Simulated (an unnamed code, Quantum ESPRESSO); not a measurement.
**GdS (Fm-3m): what goes wrong in a phonon run**

Aim: a sound run on GdS (Fm-3m), then inputs with one fault each.

Main program and level: Quantum ESPRESSO 7.5; DFT PBEsol, scalar-relativistic, plane waves, PseudoDojo norm-conserving, 4f in core pseudopotentials.

## 1. Set-up

It takes space group Fm-3m (No. 225, cubic). The conventional cell has a = 5.504 Å, b = 5.504 Å, c = 5.504 Å, α = 90.00°, β = 90.00°, γ = 90.00°. Nearest to Gd lie 6 S at 2.75 Å. Nearest to S lie 6 Gd at 2.75 Å. Farther neighbours and most contacts between anions are not listed.

## 2. Ground state

The response is built on this ground state, so it is converged far tighter than an energy would need. Occupations are smeared.

The input, scf.in:

```
 &control
    calculation='scf',
    prefix='x',
    outdir='./tmp',
    pseudo_dir='./pseudo',
    tprnfor=.true.,
    tstress=.true.,
 /
 &system
    ibrav=2,
    celldm(1)=10.40181137,
    nat=2,
    ntyp=2,
    ecutwfc=44.0,
    input_dft='pbesol',
    occupations='smearing',
    smearing='mv',
    degauss=0.02,
 /
 &electrons
    conv_thr=1.0d-12,
    mixing_beta=0.7,
    electron_maxstep=100,
 /
ATOMIC_SPECIES
 Gd    157.2500  Gd.upf
 S      32.0600  S.upf
ATOMIC_POSITIONS crystal
 Gd     0.000000000   0.000000000   0.000000000
 S      0.500000000   0.500000000   0.500000000
K_POINTS automatic
 12 12 12 0 0 0
```

Started as:

```sh
> OMP_NUM_THREADS=1 mpirun -n 4 pw.x -nk 4 -in scf.in > scf.out
```

What it wrote:

```text
[banners, grids, parts of the stress and lines that vanish by symmetry left out]
Program PWSCF v.7.5
     IMPORTANT: XC functional enforced from input :
     Exchange-correlation= PBESOL
                           (   1   4  10   8   0   0   0)
[...]
kinetic-energy cutoff     =      44.0000  Ry
     charge density cutoff     =     176.0000  Ry
     scf convergence threshold =      1.0E-12
[...]
Exchange-correlation= PBESOL
                           (   1   4  10   8   0   0   0)
[...]
48 Sym. Ops., with inversion, found
[...]
number of k points=    72  Marzari-Vanderbilt smearing, width (Ry)=  0.0200
[...]
c_bands:  1 eigenvalues not converged
     c_bands:  1 eigenvalues not converged
[...]
End of self-consistent calculation
[...]
the Fermi energy is    12.8375 ev
!    total energy              =    -105.37630933 Ry
[...]
convergence has been achieved in  21 iterations
[...]
atom    1 type  1   force =     0.00000000    0.00000000    0.00000000
     atom    2 type  2   force =     0.00000000    0.00000000    0.00000000
     Total force =     0.000000     Total SCF correction =     0.000000
[...]
total   stress  (Ry/bohr**3)                   (kbar)     P=       -1.54
[...]
XML data file, charge density, pseudopotentials, collected wavefunctions

   JOB DONE.
```

Wall time 10 s (4 MPI ranks of Arm Neoverse V2, shared host); 40 s of CPU time.

This step gave:

- volume per atom: 20.85 Å³
- pressure: -0.154 GPa
- gap on the k-mesh: 0 eV

The cell stands at -0.15 GPa, close enough for phonons.

## 3. Zone-centre response

At q = 0 one unit cell holds all displacements; symmetry groups them into irreducible representations that are solved one by one. With smeared occupations no response to a homogeneous field can be asked.

The input, ph.in:

```
phonons
 &inputph
    prefix='x',
    outdir='./tmp',
    fildyn='g.dyn',
    tr2_ph=1.0d-18,
    alpha_mix(1)=0.4,
    nmix_ph=8,
 /
0.000000000 0.000000000 0.000000000
```

Started as:

```sh
> OMP_NUM_THREADS=1 mpirun -n 4 ph.x -nk 4 -in ph.in > ph.out
```

What it wrote:

```text
[banners, grids, parts of the stress and lines that vanish by symmetry left out]
[banner, memory and clock lines left out]
Program PHONON v.7.5

     ./tmp/x.save/

     IMPORTANT: XC functional enforced from input :
     Exchange-correlation= PBESOL
                           (   1   4  10   8   0   0   0)
     Any further DFT definition will be discarded
     Please, verify this is what you really want

     G-vector sticks info

     Reading collected, re-writing distributed wavefunctions in ./tmp/

     Number and degeneracy of irreps per q-point
       N         xq(1)         xq(2)         xq(3)   N irreps
       1   0.000000000   0.000000000   0.000000000       2
        3   3

     Calculation of q =    0.0000000   0.0000000   0.0000000

Possibly too few bands at point    1   0.00000   0.00000   0.00000

     phonons

     bravais-lattice index     =            2
     lattice parameter (alat)  =      10.4018  a.u.
     unit-cell volume          =     281.3630 (a.u.)^3
     number of atoms/cell      =            2
     number of atomic types    =            2
     kinetic-energy cut-off    =      44.0000  Ry
     charge density cut-off    =     176.0000  Ry
     convergence threshold     =      1.0E-18
     beta                      =       0.4000
     number of iterations used =            8
     Exchange-correlation= PBESOL
                           (   1   4  10   8   0   0   0)

     celldm(1)=   10.40181  celldm(2)=    0.00000  celldm(3)=    0.00000
     celldm(4)=    0.00000  celldm(5)=    0.00000  celldm(6)=    0.00000

     crystal axes: (cart. coord. in units of alat)
               a(1) = ( -0.5000  0.0000  0.5000 )
               a(2) = (  0.0000  0.5000  0.5000 )
               a(3) = ( -0.5000  0.5000  0.0000 )

     reciprocal axes: (cart. coord. in units 2 pi/alat)
               b(1) = ( -1.0000 -1.0000  1.0000 )
               b(2) = (  1.0000  1.0000  1.0000 )
               b(3) = ( -1.0000  1.0000 -1.0000 )

     Atoms inside the unit cell:

     Cartesian axes

     site n.  atom      mass           positions (alat units)
        1  Gd    157.2500   tau(    1) = (    0.00000    0.00000    0.00000  )
        2  S      32.0600   tau(    2) = (   -0.50000    0.50000    0.50000  )

     Computing dynamical matrix for
                    q = (   0.0000000   0.0000000   0.0000000 )

     49 Sym.Ops. (with q -> -q+G )

     G cutoff =  482.3595  (  11017 G-vectors)     FFT grid: ( 32, 32, 32)

     number of k points=    72  Marzari-Vanderbilt smearing, width (Ry)=  0.0200
                       cart. coord. in units 2pi/alat
        k(    1) = (   0.0000000   0.0000000   0.0000000), wk =   0.0011574
        k(    2) = (  -0.0833333   0.0833333  -0.0833333), wk =   0.0092593
        k(    3) = (  -0.1666667   0.1666667  -0.1666667), wk =   0.0092593
        [... further k-points left out ...]

     PseudoPot. # 1 for Gd read from file:
     ./pseudo/Gd.upf
     Pseudo is Norm-conserving + core correction, Zval = 11.0
     Using radial grid of 1776 points,  7 beta functions with:
                l(1) =   0
                l(2) =   0
                l(3) =   1
                l(4) =   1
                l(5) =   2
                l(6) =   2
                l(7) =   3

     PseudoPot. # 2 for S  read from file:
     ./pseudo/S.upf
     Pseudo is Norm-conserving + core correction, Zval =  6.0
     Using radial grid of 1146 points,  6 beta functions with:
                l(1) =   0
                l(2) =   0
                l(3) =   1
                l(4) =   1
                l(5) =   2
                l(6) =   2

     Mode symmetry, O_h (m-3m)  point group:

     Atomic displacements:
     There are    2 irreducible representations

     Representation     1      3 modes -  To be done

     Representation     2      3 modes -  To be done

     Alpha used in Ewald sum =   1.7000

     Representation #   1 modes #   1   2   3

     Self-consistent Calculation
      thresh= 1.000E-02 alpha_mix =  0.400 |ddv_scf|^2 =  3.781E-07
      thresh= 6.149E-05 alpha_mix =  0.400 |ddv_scf|^2 =  1.997E-08
      thresh= 1.413E-05 alpha_mix =  0.400 |ddv_scf|^2 =  1.152E-09
      thresh= 3.394E-06 alpha_mix =  0.400 |ddv_scf|^2 =  1.773E-11
      thresh= 4.211E-07 alpha_mix =  0.400 |ddv_scf|^2 =  5.249E-13
      thresh= 7.245E-08 alpha_mix =  0.400 |ddv_scf|^2 =  8.822E-14
      thresh= 2.970E-08 alpha_mix =  0.400 |ddv_scf|^2 =  4.202E-16
      thresh= 2.050E-09 alpha_mix =  0.400 |ddv_scf|^2 =  2.020E-18
      thresh= 1.421E-10 alpha_mix =  0.400 |ddv_scf|^2 =  3.695E-19

     End of self-consistent calculation

     Convergence has been achieved

     Representation #   2 modes #   4   5   6

     Self-consistent Calculation
      thresh= 1.000E-02 alpha_mix =  0.400 |ddv_scf|^2 =  1.275E-06
      thresh= 1.129E-04 alpha_mix =  0.400 |ddv_scf|^2 =  8.670E-08
      thresh= 2.944E-05 alpha_mix =  0.400 |ddv_scf|^2 =  2.954E-09
      thresh= 5.435E-06 alpha_mix =  0.400 |ddv_scf|^2 =  1.449E-10
      thresh= 1.204E-06 alpha_mix =  0.400 |ddv_scf|^2 =  1.649E-12
      thresh= 1.284E-07 alpha_mix =  0.400 |ddv_scf|^2 =  2.726E-13
      thresh= 5.221E-08 alpha_mix =  0.400 |ddv_scf|^2 =  2.157E-15
      thresh= 4.644E-09 alpha_mix =  0.400 |ddv_scf|^2 =  4.553E-18
      thresh= 2.134E-10 alpha_mix =  0.400 |ddv_scf|^2 =  6.113E-19

     End of self-consistent calculation

     Convergence has been achieved

     Number of q in the star =    1
     List of q in the star:
          1   0.000000000   0.000000000   0.000000000

     Diagonalizing the dynamical matrix

     q = (    0.000000000   0.000000000   0.000000000 )

 **************************************************************************
     freq (    1) =      -0.187266 [THz] =      -6.246529 [cm-1]
     freq (    2) =      -0.187266 [THz] =      -6.246529 [cm-1]
     freq (    3) =      -0.187266 [THz] =      -6.246529 [cm-1]
     freq (    4) =       8.450321 [THz] =     281.872373 [cm-1]
     freq (    5) =       8.450321 [THz] =     281.872373 [cm-1]
     freq (    6) =       8.450321 [THz] =     281.872373 [cm-1]
 **************************************************************************

     Mode symmetry, O_h (m-3m)  point group:

     freq (   1-   3) =         -6.2  [cm-1]   --> T_1u G_15  G_4- I
     freq (   4-   6) =        281.9  [cm-1]   --> T_1u G_15  G_4- I
```

The job ended after 59 s (4 MPI ranks; 3.9 min of CPU time).

Read from the output:

```yaml
largest_acoustic_frequency_at_the_zone_centre_before_the_sum_rule: -6.25 cm⁻¹
highest_optical_zone_centre_mode_no_lo_to_term: 281.9 cm⁻¹
lowest_optical_zone_centre_mode: 281.9 cm⁻¹
```

The acoustic modes at Γ come out as far as 6.2 cm⁻¹ from zero, where they should vanish, a small numerical error.

## 4. Self-consistent run for the response: a cutoff typed in eV

A fault is put into the input on purpose.

Edit scf.in of step 2 so:

```diff
@@ -13,3 +13,3 @@
     ntyp=2,
-    ecutwfc=44.0,
+    ecutwfc=599,
     input_dft='pbesol',
@@ -20,5 +20,5 @@
  &electrons
-    conv_thr=1.0d-12,
+    conv_thr=1.0d-10,
     mixing_beta=0.7,
-    electron_maxstep=100,
+    electron_maxstep=60,
  /
```

Started as:

```sh
> OMP_NUM_THREADS=1 mpirun -n 4 pw.x -nk 4 -in scf.in > scf.out
```

What it wrote:

```text
[banners, grids, parts of the stress and lines that vanish by symmetry left out]
[banner, memory and clock lines left out]
Program PWSCF v.7.5

     IMPORTANT: XC functional enforced from input :
     Exchange-correlation= PBESOL
                           (   1   4  10   8   0   0   0)
     Any further DFT definition will be discarded
     Please, verify this is what you really want

     G-vector sticks info

     bravais-lattice index     =            2
     lattice parameter (alat)  =      10.4018  a.u.
     unit-cell volume          =     281.3630 (a.u.)^3
     number of atoms/cell      =            2
     number of atomic types    =            2
     number of electrons       =        17.00
     number of Kohn-Sham states=           13
     kinetic-energy cutoff     =     599.0000  Ry
     charge density cutoff     =    2396.0000  Ry
     scf convergence threshold =      1.0E-10
     mixing beta               =       0.7000
     number of iterations used =            8  plain     mixing
     Exchange-correlation= PBESOL
                           (   1   4  10   8   0   0   0)

     celldm(1)=  10.401811  celldm(2)=   0.000000  celldm(3)=   0.000000
     celldm(4)=   0.000000  celldm(5)=   0.000000  celldm(6)=   0.000000

     crystal axes: (cart. coord. in units of alat)
               a(1) = (  -0.500000   0.000000   0.500000 )
               a(2) = (   0.000000   0.500000   0.500000 )
               a(3) = (  -0.500000   0.500000   0.000000 )

     reciprocal axes: (cart. coord. in units 2 pi/alat)
               b(1) = ( -1.000000 -1.000000  1.000000 )
               b(2) = (  1.000000  1.000000  1.000000 )
               b(3) = ( -1.000000  1.000000 -1.000000 )

     PseudoPot. # 1 for Gd read from file:
     ./pseudo/Gd.upf
     Pseudo is Norm-conserving + core correction, Zval = 11.0

     PseudoPot. # 2 for S  read from file:
     ./pseudo/S.upf
     Pseudo is Norm-conserving + core correction, Zval =  6.0

     atomic species   valence    mass     pseudopotential
     Gd               11.00   157.25000     Gd( 1.00)
     S                 6.00    32.06000     S ( 1.00)

     48 Sym. Ops., with inversion, found

   Cartesian axes

     site n.     atom                  positions (alat units)
         1        Gd     tau(   1) = (   0.0000000   0.0000000   0.0000000  )
         2        S      tau(   2) = (  -0.5000000   0.5000000   0.5000000  )

     number of k points=    72  Marzari-Vanderbilt smearing, width (Ry)=  0.0200
                       cart. coord. in units 2pi/alat
        k(    1) = (   0.0000000   0.0000000   0.0000000), wk =   0.0011574
        k(    2) = (  -0.0833333   0.0833333  -0.0833333), wk =   0.0092593
        k(    3) = (  -0.1666667   0.1666667  -0.1666667), wk =   0.0092593
        [... further k-points left out ...]

     Dense  grid:   557409 G-vectors     FFT dimensions: ( 120, 120, 120)

     Initial potential from superposition of free atoms

     starting charge      16.9954, renormalised to      17.0000
     Starting wfcs are   14 randomized atomic wfcs

     per-process dynamical memory:   561.8 Mb

     Self-consistent Calculation

     iteration #  1     ecut=   599.00 Ry     beta= 0.70
     Davidson diagonalization with overlap
     ethr =  1.00E-02,  avg # of iterations =  3.1

     Threshold (ethr) on eigenvalues was too large:
     Diagonalizing with lowered threshold

     Davidson diagonalization with overlap
```

Wall time 90 s (4 MPI ranks).

The run was cut off at its time limit.

The fault: a cutoff typed in eV.

pw.x reads Rydberg, so the basis is 13.6 times higher in energy and about 50 times larger than meant.

## 5. Self-consistent run for the response: a cutoff far too low

Edit scf.in of step 4 so:

```diff
@@ -13,3 +13,3 @@
     ntyp=2,
-    ecutwfc=599,
+    ecutwfc=14.0,
     input_dft='pbesol',
```

What it wrote:

```text
[banners, grids, parts of the stress and lines that vanish by symmetry left out]
[banner, memory and clock lines left out]
Program PWSCF v.7.5

[...]
Exchange-correlation= PBESOL
                           (   1   4  10   8   0   0   0)
[...]
kinetic-energy cutoff     =      14.0000  Ry
     charge density cutoff     =      56.0000  Ry
     scf convergence threshold =      1.0E-10
[...]
Exchange-correlation= PBESOL
                           (   1   4  10   8   0   0   0)
[...]
48 Sym. Ops., with inversion, found
[...]
number of k points=    72  Marzari-Vanderbilt smearing, width (Ry)=  0.0200
[...]
End of self-consistent calculation
[...]
the Fermi energy is    12.5777 ev
!    total energy              =    -102.28987659 Ry
[...]
convergence has been achieved in  11 iterations
[...]
atom    1 type  1   force =     0.00000000    0.00000000    0.00000000
     atom    2 type  2   force =     0.00000000    0.00000000    0.00000000
     Total force =     0.000000     Total SCF correction =     0.000000
[...]
total   stress  (Ry/bohr**3)                   (kbar)     P=    -3192.23
[...]
XML data file, charge density, pseudopotentials, collected wavefunctions
```

Wall time 2 s (4 MPI ranks); 7.7 s of CPU time.

The program raised no error, yet the settings are not those of a careful run.

The fault: a cutoff far too low; the pressure is -319.2 GPa against -0.154 GPa in the sound run.

The basis can't describe the potentials; the cutoff belongs at or above the value recommended for the files.

(Continued in part 2 of 2.)

[Host names and launcher messages were left out of these logs when they were recorded.]

[Logs are printed without paths, hosts, clocks, repeated set-up lines and the standing remarks that a program may print on its own settings, such as how far it seeks lower states.]

[Hosts, paths, dates, database ids (printed as entryN), source tags and the programs' standing remarks are cut or masked in the printed files.]
